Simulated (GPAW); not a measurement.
```cif
data_ga2s3
_symmetry_space_group_name_H-M 'Cc'
_symmetry_Int_Tables_number 9
_cell_length_a 11.1070
_cell_length_b 6.3950
_cell_length_c 7.0210
_cell_angle_alpha 90.000
_cell_angle_beta 121.170
_cell_angle_gamma 90.000
_cell_volume 426.70
loop_
_atom_site_label
_atom_site_type_symbol
_atom_site_symmetry_multiplicity
_atom_site_Wyckoff_symbol
_atom_site_fract_x
_atom_site_fract_y
_atom_site_fract_z
_atom_site_occupancy
Ga1 Ga 4 a 0.54213 0.90234 0.12512 1
Ga2 Ga 4 a 0.70026 0.43206 0.11559 1
S1 S 4 a 0.99500 0.08610 0.98380 1
S2 S 4 a 0.83780 0.40750 0.49990 1
S3 S 4 a 0.67410 0.08400 0.00840 1
_calc_subject 'Ga2S3 (Cc): G0W0 with GPAW, start to end'
_calc_method 'DFT, LDA, plane waves, PAW (and 1 further level or step)'
_calc_program 'GPAW 26.7.0'
_calc_settings_of_one_run 'cutoff 450 eV, GPAW PAW setups 1.2.1 data release, 4×4×2 k-mesh, nbands 728'
_calc_cost '4 runs, 13 min in all on 8 MPI ranks of Arm Neoverse V2, shared host (the runs of this entry)'
_calc_notes 'The cell and positions come from the Crystallography Open Database and are kept as given unless a step says otherwise. Limits: no spin-orbit coupling. Bands and cutoff are finite, so the gap is not at the basis limit. The miss can reach some tenths of an eV and take either sign; the mesh is an error of its own. The 4×4×2 mesh is coarse for this cell, which bears on the long-range parts of exchange and screening.'
_calc_lda_gap '1.69 eV, indirect (only 0 meV under the direct gap)'
_calc_g0w0_gap_on_the_mesh '3.27 eV'
_calc_gw_settings '4×4×2 mesh, 333 bands, screening to 78 eV, Godby-Needs plasmon pole'
_calc_known_limits 'not at the basis limit; no spin-orbit coupling; coarse k mesh'
```

[Paths, hosts, dates, memory and timing lines, banners, echoed tables and standing remarks are left out of the program output.]

[Logs are printed without paths, hosts, clocks, repeated set-up lines and the standing remarks that a program may print on its own settings, such as how far it seeks lower states.]

[Runs of the session that timed out or met a known fault of the program may be left out.]

[Hosts, paths, dates, database ids (printed as entryN), source tags and the programs' standing remarks are cut or masked in the printed files.]
